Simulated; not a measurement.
**NaZnF3 (Pnma): H_i (6-fold void), q = −1**

One charge state (−1) of a hydrogen interstitial in NaZnF3 (Pnma), run in a cell of 80 host atoms with 1 H put in.

Main program and level: unnamed code; plane-wave PAW DFT, PBEsol; relaxation and single points of a defect supercell at fixed charge in a uniform background.

## 1. Set-up

The cell holds 81 atoms: 16 Na, 16 Zn, 48 F and 1 H. Its edges and angles: a = 10.980 Å, b = 10.980 Å, c = 10.980 Å, α = 118.7°, β = 90.2°, γ = 121.1°. It derives from NaZnF3 (space group Pnma). Nearest the centre at fractional (0.241, 0.451, 0.559): H81 at 0.00 Å, F50 at 1.88 Å, F65 at 1.89 Å, F53 at 1.93 Å, F74 at 1.94 Å, Na14 at 1.96 Å, Zn21 at 2.03 Å, Na6 at 2.51 Å. The cell carries charge −1.

Screening for the image-charge correction: ε∞ = 2.34, ε0 = (8.15, 14.76, 7.91), computed on the host (DFPT, PBEsol).

The cell's shortest repeat is 10.8 Å.

## 2. Geometry, PBEsol

Each atom starts 0.08 Å or so off its site in a random direction. Forces are taken at the zone centre alone. The cell holds 1 electron more than the neutral one, with a uniform background that keeps it neutral on the whole.

Input file qm1.relax/input.yaml:

```yaml
crystal:
  lattice:
    - [-5.59544972, 7.75393959, 5.39792223]
    - [5.59544972, -7.75393959, 5.39792223]
    - [5.59544972, 7.75393959, -5.39792223]
  atoms:
    - { symbol: Na, position: [0.38315292, 0.47914882, 0.8459959] }
    - { symbol: Na, position: [0.38315292, 0.97914882, 0.3459959] }
    - { symbol: Na, position: [0.88315292, 0.47914882, 0.3459959] }
    - { symbol: Na, position: [0.88315292, 0.97914882, 0.8459959] }
    - { symbol: Na, position: [0.38315292, 0.03715702, 0.9040041] }
    - { symbol: Na, position: [0.38315292, 0.53715702, 0.4040041] }
    - { symbol: Na, position: [0.88315292, 0.03715702, 0.4040041] }
    - { symbol: Na, position: [0.88315292, 0.53715702, 0.9040041] }
    - { symbol: Na, position: [0.11684708, 0.46284298, 0.0959959] }
    - { symbol: Na, position: [0.11684708, 0.96284298, 0.5959959] }
    - { symbol: Na, position: [0.61684708, 0.46284298, 0.5959959] }
    - { symbol: Na, position: [0.61684708, 0.96284298, 0.0959959] }
    - { symbol: Na, position: [0.11684708, 0.02085118, 0.1540041] }
    - { symbol: Na, position: [0.11684708, 0.52085118, 0.6540041] }
    - { symbol: Na, position: [0.61684708, 0.02085118, 0.6540041] }
    - { symbol: Na, position: [0.61684708, 0.52085118, 0.1540041] }
    - { symbol: Zn, position: [0.0, 0.25, 0.75] }
    - { symbol: Zn, position: [0.0, 0.75, 0.25] }
    - { symbol: Zn, position: [0.5, 0.25, 0.25] }
    - { symbol: Zn, position: [0.5, 0.75, 0.75] }
    - { symbol: Zn, position: [0.25, 0.25, 0.5] }
    - { symbol: Zn, position: [0.25, 0.75, 0.0] }
    - { symbol: Zn, position: [0.75, 0.25, 0.0] }
    - { symbol: Zn, position: [0.75, 0.75, 0.5] }
    - { symbol: Zn, position: [0.0, 0.25, 0.25] }
    - { symbol: Zn, position: [0.0, 0.75, 0.75] }
    - { symbol: Zn, position: [0.5, 0.25, 0.75] }
    - { symbol: Zn, position: [0.5, 0.75, 0.25] }
    - { symbol: Zn, position: [0.25, 0.25, 0.0] }
    - { symbol: Zn, position: [0.25, 0.75, 0.5] }
    - { symbol: Zn, position: [0.75, 0.25, 0.5] }
    - { symbol: Zn, position: [0.75, 0.75, 0.0] }
    - { symbol: F, position: [0.07070169, 0.49810265, 0.87186043] }
    - { symbol: F, position: [0.07070169, 0.99810265, 0.37186043] }
    - { symbol: F, position: [0.57070169, 0.49810265, 0.37186043] }
    - { symbol: F, position: [0.57070169, 0.99810265, 0.87186043] }
    - { symbol: F, position: [0.37624222, 0.19884127, 0.37813957] }
    - { symbol: F, position: [0.37624222, 0.69884127, 0.87813957] }
    - { symbol: F, position: [0.87624222, 0.19884127, 0.87813957] }
    - { symbol: F, position: [0.87624222, 0.69884127, 0.37813957] }
    - { symbol: F, position: [0.42929831, 0.30115873, 0.92740095] }
    - { symbol: F, position: [0.42929831, 0.80115873, 0.42740095] }
    - { symbol: F, position: [0.92929831, 0.30115873, 0.42740095] }
    - { symbol: F, position: [0.92929831, 0.80115873, 0.92740095] }
    - { symbol: F, position: [0.12375778, 0.00189735, 0.82259905] }
    - { symbol: F, position: [0.12375778, 0.50189735, 0.32259905] }
    - { symbol: F, position: [0.62375778, 0.00189735, 0.32259905] }
    - { symbol: F, position: [0.62375778, 0.50189735, 0.82259905] }
    - { symbol: F, position: [0.42929831, 0.00189735, 0.12813957] }
    - { symbol: F, position: [0.42929831, 0.50189735, 0.62813957] }
    - { symbol: F, position: [0.92929831, 0.00189735, 0.62813957] }
    - { symbol: F, position: [0.92929831, 0.50189735, 0.12813957] }
    - { symbol: F, position: [0.12375778, 0.30115873, 0.62186043] }
    - { symbol: F, position: [0.12375778, 0.80115873, 0.12186043] }
    - { symbol: F, position: [0.62375778, 0.30115873, 0.12186043] }
    - { symbol: F, position: [0.62375778, 0.80115873, 0.62186043] }
    - { symbol: F, position: [0.07070169, 0.19884127, 0.07259905] }
    - { symbol: F, position: [0.07070169, 0.69884127, 0.57259905] }
    - { symbol: F, position: [0.57070169, 0.19884127, 0.57259905] }
    - { symbol: F, position: [0.57070169, 0.69884127, 0.07259905] }
    - { symbol: F, position: [0.37624222, 0.49810265, 0.17740095] }
    - { symbol: F, position: [0.37624222, 0.99810265, 0.67740095] }
    - { symbol: F, position: [0.87624222, 0.49810265, 0.67740095] }
    - { symbol: F, position: [0.87624222, 0.99810265, 0.17740095] }
    - { symbol: F, position: [0.17799203, 0.28381462, 0.35582259] }
    - { symbol: F, position: [0.17799203, 0.78381462, 0.85582259] }
    - { symbol: F, position: [0.67799203, 0.28381462, 0.85582259] }
    - { symbol: F, position: [0.67799203, 0.78381462, 0.35582259] }
    - { symbol: F, position: [0.17799203, 0.32216944, 0.89417741] }
    - { symbol: F, position: [0.17799203, 0.82216944, 0.39417741] }
    - { symbol: F, position: [0.67799203, 0.32216944, 0.39417741] }
    - { symbol: F, position: [0.67799203, 0.82216944, 0.89417741] }
    - { symbol: F, position: [0.32200797, 0.17783056, 0.10582259] }
    - { symbol: F, position: [0.32200797, 0.67783056, 0.60582259] }
    - { symbol: F, position: [0.82200797, 0.17783056, 0.60582259] }
    - { symbol: F, position: [0.82200797, 0.67783056, 0.10582259] }
    - { symbol: F, position: [0.32200797, 0.21618538, 0.64417741] }
    - { symbol: F, position: [0.32200797, 0.71618538, 0.14417741] }
    - { symbol: F, position: [0.82200797, 0.21618538, 0.14417741] }
    - { symbol: F, position: [0.82200797, 0.71618538, 0.64417741] }
  supercell: [1, 1, 1]
  defects:
    - { interstitial: { symbol: H, position: [0.241095, 0.45083, 0.559345] } }
total_charge: -1
basis:
  ecutwfc: 420
  xc_grid: 2
hamiltonian:
  xc: pbesol
kpoints:
  mp_grid: { grid: [1, 1, 1] }
scf:
  occupations: { method: fixed }
  max_iter: 100
output:
  forces: true
  charged_corrections: { epsilon: 2.34, static_epsilon: [8.15, 14.76, 7.91] }
relax:
  f_tol: 0.02
  max_steps: 80
  random_displacement: { amplitude: 0.08, seed: 8254 }
checkpoint:
  write: "../qm1.relax.run"
  compress: false
  write_wavefunctions: true
  write_every: 100000
```

The run is started by

```bash
$ dft run input.yaml --threads 4 --pin off --max-ram 6594MiB --backend cpu --events-out ev --progress --plain --runs-dir out
```

Numbers of over 12 decimals in the logs are rounded to 6 here.

The program printed:

```text
[... repeated set-up lines and file paths are left out, and long positions are rounded to six places ...]
Engine: dft, aarch64-unknown-linux-gnu
Pseudopotentials: kind: paw
Pseudopotential: Na, paw, valence charge 9, recommended cutoff 420 eV (normal), Na.paw
Pseudopotential: Zn, paw, valence charge 12, recommended cutoff 420 eV (normal), Zn.paw
Pseudopotential: F, paw, valence charge 7, recommended cutoff 420 eV (normal), F.paw
Pseudopotential: H, paw, valence charge 1, recommended cutoff 420 eV (normal), H.paw
Functional definition: PBEsol
  exchange = pbesol_x
  correlation = pbesol_c
Crystal: 81 atoms, lattice volume = 936.794 Å³
Basis set: ecut = 420 eV, 18313 PW (Γ), exchange–correlation on 150×150×150 points (8 copies of the dense FFT grid, shifted against one another)
Bands: 418, of which v1, the nominal top of the filled ones, is band 337 counted from 1 (336 counted from 0)
Symmetry: 1 space group operations
k-points: 1
Non-local potential: Na, projectors of the file, l = 0: 3, l = 1: 2, l = 2: 1
Non-local potential: Zn, projectors of the file, l = 0: 2, l = 1: 2, l = 2: 3, l = 3: 1
Non-local potential: F, projectors of the file, l = 0: 2, l = 1: 2, l = 2: 1
Non-local potential: H, projectors of the file, l = 0: 2, l = 1: 1
PAW form: soft (Blöchl's): semilocal exchange-correlation on the pseudo side does not see the compensation charge
PAW frozen core: Na, regenerated for the run's functional, and the local potential with it (the file was generated under x = pbe(κ = 0.804, μ = 0.219515), c = pbe(β = 0.066725))
PAW frozen core: Zn, regenerated for the run's functional, and the local potential with it (the file was generated under x = pbe(κ = 0.804, μ = 0.219515), c = pbe(β = 0.066725))
PAW frozen core: F, regenerated for the run's functional, and the local potential with it (the file was generated under x = pbe(κ = 0.804, μ = 0.219515), c = pbe(β = 0.066725))
PAW one-centre angular grid: Na, 110 points (default); XC on 64 Gauss nodes
PAW one-centre angular grid: Zn, 590 points (default); XC on 64 Gauss nodes
PAW one-centre angular grid: F, 110 points (default); XC on 64 Gauss nodes
PAW one-centre angular grid: H, 110 points (default); XC on 64 Gauss nodes
Initial density: superposition of atomic densities (neutral atoms scaled as one to the charged cell's electrons: chi_scale 0, normalization atom), corrected by the library's trained network
Initial wavefunctions: pseudopotential atomic-orbital guess
Functional: x = pbesol(κ = 0.804, μ = 0.123457), c = pbesol(β = 0.046)
SCF iter   1: F=—  HF=-114600.082723 eV  |F-HF|=—  |Δ(HF+E_count)|=         —  Δρ=2.35e-2  dr2=4.98e0  ethr=1.77e-3  ⟨swp⟩=5.0  Hψ=1395  notcnv=0  defer=77
preconditioner: auto → Resta (q_TF=auto, 2.583 Å⁻¹)  ε∞=3.7  [insulator: Δε(μ)=1.160 eV  Ē_g=18.567 eV  n_scr=278 (ndim 8)  ℏωp=30.7 eV  f_vac=0.105  ε∞_Penn≈3.7]
SCF iter   2: F=—  HF=-114599.112222 eV  |F-HF|=—  |Δ(HF+E_count)|=   9.71e-1  Δρ=1.01e-2  dr2=1.27e0  ethr=7.38e-4  ⟨swp⟩=4.0  Hψ=781  notcnv=0  defer=73
SCF iter   3: F=—  HF=-114598.982066 eV  |F-HF|=—  |Δ(HF+E_count)|=   1.30e-1  Δρ=3.24e-3  dr2=1.80e-1  ethr=1.89e-4  ⟨swp⟩=2.0  Hψ=453  notcnv=0  defer=79
SCF iter   4: F=—  HF=-114598.964747 eV  |F-HF|=—  |Δ(HF+E_count)|=   1.73e-2  Δρ=1.59e-3  dr2=2.02e-2  ethr=2.67e-5  ⟨swp⟩=2.0  Hψ=348  notcnv=0  defer=79
SCF iter   5: F=—  HF=-114598.964686 eV  |F-HF|=—  |Δ(HF+E_count)|=   6.09e-5  Δρ=4.42e-4  dr2=1.88e-3  ethr=3.00e-6  ⟨swp⟩=2.0  Hψ=564  notcnv=0  defer=79
SCF iter   6: F=—  HF=-114598.966222 eV  |F-HF|=—  |Δ(HF+E_count)|=   1.54e-3  Δρ=1.70e-4  dr2=2.67e-4  ethr=2.78e-7  ⟨swp⟩=2.0  Hψ=737  notcnv=0  defer=78
SCF iter   7: F=—  HF=-114598.966335 eV  |F-HF|=—  |Δ(HF+E_count)|=   1.13e-4  Δρ=7.62e-5  dr2=4.77e-5  ethr=3.96e-8  ⟨swp⟩=2.0  Hψ=662  notcnv=0  defer=79
SCF iter   8: F=-114598.966343 eV  HF=-114598.966342 eV  |F-HF|=7.75e-7  |Δ(HF+E_count)|=   7.35e-6  Δρ=2.93e-5  dr2=7.28e-6  ethr=1.48e-9  ⟨swp⟩=4.0  Hψ=1320  notcnv=0
SCF 1 converged in 8 iterations: F = -114598.966343 eV  dr2 = 7.28e-6
  greatest PAW one-centre occupation: 0.999 electrons in one spin orbital (limit 2), on the Na atom at site 13 (counted from 0), in its partial waves of l = 0
relax step   1: F+E_penalty+E_count = -114598.96634307 eV  Δ(F+E_penalty+E_count) = +0.000e0 eV  max|allowed force component| = 1.540e0 eV/Å  Δτ_max = 0.0000 Å  (8 SCF iters, dr2 threshold 1.00e-5 eV, accepted)
[... the SCF cycles and remarks between the steps are left out from here to the last step ...]
relax step   2: F+E_penalty+E_count = -114600.19435033 eV  Δ(F+E_penalty+E_count) = -1.228e0 eV  max|allowed force component| = 1.241e0 eV/Å  Δτ_max = 0.1170 Å  (7 SCF iters, dr2 threshold 1.00e-4 eV, accepted)
relax step   3: F+E_penalty+E_count = -114601.43548958 eV  Δ(F+E_penalty+E_count) = -1.241e0 eV  max|allowed force component| = 7.675e-1 eV/Å  Δτ_max = 0.1965 Å  (8 SCF iters, dr2 threshold 9.62e-5 eV, accepted)
relax step   4: F+E_penalty+E_count = -114602.02152518 eV  Δ(F+E_penalty+E_count) = -5.860e-1 eV  max|allowed force component| = 5.723e-1 eV/Å  Δτ_max = 0.2000 Å  (7 SCF iters, dr2 threshold 1.00e-4 eV, accepted)
relax step   5: F+E_penalty+E_count = -114602.24165956 eV  Δ(F+E_penalty+E_count) = -2.201e-1 eV  max|allowed force component| = 3.358e-1 eV/Å  Δτ_max = 0.2000 Å  (7 SCF iters, dr2 threshold 1.00e-4 eV, accepted)
relax step   6: F+E_penalty+E_count = -114602.33995407 eV  Δ(F+E_penalty+E_count) = -9.829e-2 eV  max|allowed force component| = 2.035e-1 eV/Å  Δτ_max = 0.2000 Å  (7 SCF iters, dr2 threshold 3.88e-5 eV, accepted)
relax step   7: F+E_penalty+E_count = -114602.38842152 eV  Δ(F+E_penalty+E_count) = -4.847e-2 eV  max|allowed force component| = 1.020e-1 eV/Å  Δτ_max = 0.2000 Å  (7 SCF iters, dr2 threshold 1.43e-5 eV, accepted)
relax step   8: F+E_penalty+E_count = -114602.42086342 eV  Δ(F+E_penalty+E_count) = -3.244e-2 eV  max|allowed force component| = 1.105e-1 eV/Å  Δτ_max = 0.1952 Å  (8 SCF iters, dr2 threshold 2.62e-6 eV, accepted)
relax step   9: F+E_penalty+E_count = -114602.46122972 eV  Δ(F+E_penalty+E_count) = -4.037e-2 eV  max|allowed force component| = 2.189e-1 eV/Å  Δτ_max = 0.1945 Å  (8 SCF iters, dr2 threshold 3.07e-6 eV, accepted)
relax step  10: F+E_penalty+E_count = -114602.49482906 eV  Δ(F+E_penalty+E_count) = -3.360e-2 eV  max|allowed force component| = 1.976e-1 eV/Å  Δτ_max = 0.1925 Å  (7 SCF iters, dr2 threshold 4.79e-5 eV, accepted)
relax step  11: F+E_penalty+E_count = -114602.49345066 eV  Δ(F+E_penalty+E_count) = +1.378e-3 eV  max|allowed force component| = 2.537e-1 eV/Å  Δτ_max = 0.2000 Å  (8 SCF iters, dr2 threshold 3.18e-5 eV, rejected (line search))
relax step  12: F+E_penalty+E_count = -114602.52436726 eV  Δ(F+E_penalty+E_count) = -2.954e-2 eV  max|allowed force component| = 7.802e-2 eV/Å  Δτ_max = 0.0976 Å  (10 SCF iters, accepted)
relax step  13: F+E_penalty+E_count = -114602.52979106 eV  Δ(F+E_penalty+E_count) = -5.424e-3 eV  max|allowed force component| = 1.708e-2 eV/Å  Δτ_max = 0.0278 Å  (7 SCF iters, dr2 threshold 9.48e-7 eV, accepted)
iter 1 solved again at ethr=5.55e-11 eV; its pass at ethr=3.10e-3 eV (dr2=3.74e-7 eV) is discarded
SCF iter   1: F=—  HF=-114602.529783 eV  |F-HF|=—  |Δ(HF+E_count)|=         —  Δρ=5.86e-6  dr2=3.74e-7  ethr=5.55e-11  ⟨swp⟩=1.0  Hψ=1032  notcnv=0  defer=76
SCF iter   2: F=—  HF=-114602.529791 eV  |F-HF|=—  |Δ(HF+E_count)|=   8.46e-6  Δρ=3.30e-6  dr2=1.66e-7  ethr=5.54e-11  ⟨swp⟩=2.0  Hψ=669  notcnv=0  defer=76
SCF iter   3: F=-114602.529791 eV  HF=-114602.529791 eV  |F-HF|=2.37e-8  |Δ(HF+E_count)|=   9.53e-8  Δρ=2.47e-6  dr2=5.75e-8  ethr=1.48e-11  ⟨swp⟩=4.0  Hψ=1071  notcnv=0
SCF 14 converged in 3 iterations: F = -114602.529791 eV  dr2 = 5.75e-8
relax step  14: F+E_penalty+E_count = -114602.52979113 eV  Δ(F+E_penalty+E_count) = -7.253e-8 eV  max|allowed force component| = 1.708e-2 eV/Å  Δτ_max = 0.0000 Å  (3 SCF iters, accepted)
NSCF: frozen V_eff on 1 k-points
the band table was solved once a step of the walk had ended and its energy, with any forces and stress, was formed, with the checks that follow a solve (1594 applications of the Hamiltonian). They found nothing against the state; [...]
SCF converged after 3 iterations
Free energy (F): -114602.529791 eV
Harris-Foulkes:  -114602.529791 eV  (|F-HF|=2.37e-8)
Internal energy: -114602.529791 eV  (E = F + TS)
E sigma→0 (E₀):  -114602.529791 eV
Fermi energy:    4.458106 eV
--- Per-component energies (eV) ---
  E_band       = -4480.100708
  E_kinetic    = 13965.660823
  E_local      = -72586.347655  (includes V_loc(G=0)·N_el)
  E_nonlocal   = 15411.341857
  E_hartree    = 27796.063274
  E_xc         = -6555.148556
  E_vxc        = -6500.090677  (∫ρ·V_xc dr)
  E_paw        = -42149.687660  (= ΣΔE_a)
  E_vpaw       = -10362.889960  (= ΣTr[D̂ρ^β])
  E_aug_tail   = 0.090251  (compensation charges beyond the density's cutoff)
  E_ewald      = -50500.172150
  E_core_change = 15.670026  (= ΣΔE_core)
  E_smearing   = -0.000000  (= −TS)
  E_closure    = -0.000000  (closes the sum)
  E_deformation_potential = -12.637767  (in the stress; not in F)
  Σ components = -114602.529791   (vs F -114602.529791, Δ=0.00e0)
--- Forces (eV/Å), atoms counted from 1 ---
  atom   1  Na     0.00157466    -0.00151089     0.00316699
  atom   2  Na     0.00166029    -0.00084258     0.00165588
  [... 3 atoms left out ...]
  atom   6  Na     0.00148534     0.00314202    -0.00293031
  [... 7 atoms left out ...]
  atom  14  Na     0.00145286     0.00246235     0.00139746
  [... 5 atoms left out ...]
  atom  20  Zn    -0.00077774    -0.00418612     0.00017755
  atom  21  Zn     0.01563850     0.00517938     0.01540459
  [... 21 atoms left out ...]
  atom  43  F      0.00164572    -0.00037848    -0.00123957
  [... 6 atoms left out ...]
  atom  50  F      0.00004496     0.00640285    -0.00426117
  [... 2 atoms left out ...]
  atom  53  F     -0.00026431     0.00024235     0.00207608
  [... 11 atoms left out ...]
  atom  65  F     -0.00150539    -0.00808196    -0.00251063
  [... 8 atoms left out ...]
  atom  74  F     -0.00095451    -0.01166518    -0.00258425
  [... 6 atoms left out ...]
  atom  81  H     -0.01707715     0.00160052    -0.01116816
  max |Σ_I F_I| component: 1.24e-4 eV/Å
--- Charged-cell corrections in eV (Makov–Payne, q = -1.000 e, ε = [8.150, 14.760, 7.910]) ---
  F (periodic)     = -114602.529791  (uncorrected; the corrections below are reported, never added to it)
  E_corr1          = +0.216082  (monopole, q²α_M/2ε̄L, of the cell on which ε is isotropic)
  F Makov-Payne    = -114602.313709  (F + E_corr1; no measured alignment; for a localised charge, not one spread in a band: unchecked)
  no potential alignment in this run, which stands beside a crystal: run the host's input off dft write-host-input, and read the two finished runs by dft place-levels (neither reads a slab, a wire or a sheet, whose cell leaves a vacuum)
--- Band table (eV) ---
  k-point 0: bands = ["-44.8338", "-44.8065", "-44.7822", "-44.7801", [... 410 left out ...] "16.9599", "17.0751", "17.1210", "17.1851"]
--- Relaxed structure (14 steps of the walk, 13 accepted, 0 SCFs on fresh bases) ---
  F+E_penalty+E_count = -114602.52979113 eV   max|allowed force component| = 1.708e-2 eV/Å
  atoms:
    - { symbol: Na, position: [0.367134, 0.472832, 0.847929] }
    - { symbol: Na, position: [0.379228, 0.977286, 0.343508] }
    [... 3 atoms left out ...]
    - { symbol: Na, position: [0.370143, 0.529182, 0.396850] }
    [... 7 atoms left out ...]
    - { symbol: Na, position: [0.122790, 0.520748, 0.650845] }
    [... 5 atoms left out ...]
    - { symbol: Zn, position: [0.507683, 0.743905, 0.754839] }
    - { symbol: Zn, position: [0.259098, 0.272067, 0.502956] }
    [... 21 atoms left out ...]
    - { symbol: F, position: [0.926492, 0.296631, 0.427490] }
    [... 6 atoms left out ...]
    - { symbol: F, position: [0.554658, 0.599339, 0.772770] }
    [... 2 atoms left out ...]
    - { symbol: F, position: [0.109266, 0.291870, 0.621914] }
    [... 11 atoms left out ...]
    - { symbol: F, position: [0.162510, 0.266448, 0.331953] }
    [... 8 atoms left out ...]
    - { symbol: F, position: [0.327294, 0.688353, 0.609045] }
    [... 6 atoms left out ...]
    - { symbol: H, position: [0.367032, 0.477764, 0.583549] }
```

Elapsed: 2.1 min, on 4 threads of Arm Neoverse V2, shared host; peak memory 1.5 GiB; 8 min of CPU time.

Relaxation path:

```
step  energy less that of the first step (eV)  largest force component (eV/Å)
   1                                   0.0000                          1.5401
   2                                  -1.2280                          1.2408
   3                                  -2.4691                          0.7675
   4                                  -3.0552                          0.5723
   5                                  -3.2753                          0.3358
   6                                  -3.3736                          0.2035
   7                                  -3.4221                          0.1020
   8                                  -3.4545                          0.1105
   9                                  -3.4949                          0.2189
  10                                  -3.5285                          0.1976
  11                                  -3.5271                          0.2537
  12                                  -3.5580                          0.0780
  13                                  -3.5634                          0.0171
  14                                  -3.5634                          0.0171
```

Relaxation step 11 was tried and not accepted.

The atoms that moved most (Å, from the sites as typed, ahead of the random displacement, the mean shift of all atoms taken out):

```csv
atom,dx,dy,dz,length
F50,0.649,1.334,0.424,1.543
H81,-0.422,0.951,0.697,1.253
F72,0.460,-0.053,0.436,0.636
F48,-0.125,0.547,0.038,0.562
Zn32,-0.066,-0.322,0.029,0.330
F65,-0.148,-0.175,-0.046,0.233
F76,0.159,0.001,0.160,0.226
Zn21,0.085,-0.082,0.155,0.195
```

The largest force component ends at 0.0171 eV/Å, within the tolerance of 0.02 eV/Å. The energy fell by 3.56 eV, counted from the randomly displaced start.

Neighbours of H81 at the end:

| atom | distance (Å) |
| --- | --- |
| Zn21 | 1.611 |
| Zn20 | 2.121 |
| F50 | 2.194 |
| Na6 | 2.370 |
| F74 | 2.457 |
| F65 | 2.545 |
| F53 | 2.687 |
| F37 | 2.873 |
| Na11 | 2.916 |
| F38 | 2.924 |
| Na1 | 2.929 |
| F56 | 2.930 |

[end of part 1 of 2]

[Logs are printed without paths, hosts, clocks, repeated set-up lines and the standing remarks that a program may print on its own settings, such as how far it seeks lower states.]

[Hosts, paths, dates, database ids (printed as entryN), source tags and the programs' standing remarks are cut or masked in the printed files.]

[A defect's name tells the site on which it was built; relaxed atoms can leave that site.]

[For some hosts the program warned that the k-mesh of the response run may be too coarse for force constants and the static dielectric constant; such warnings are not shown here.]
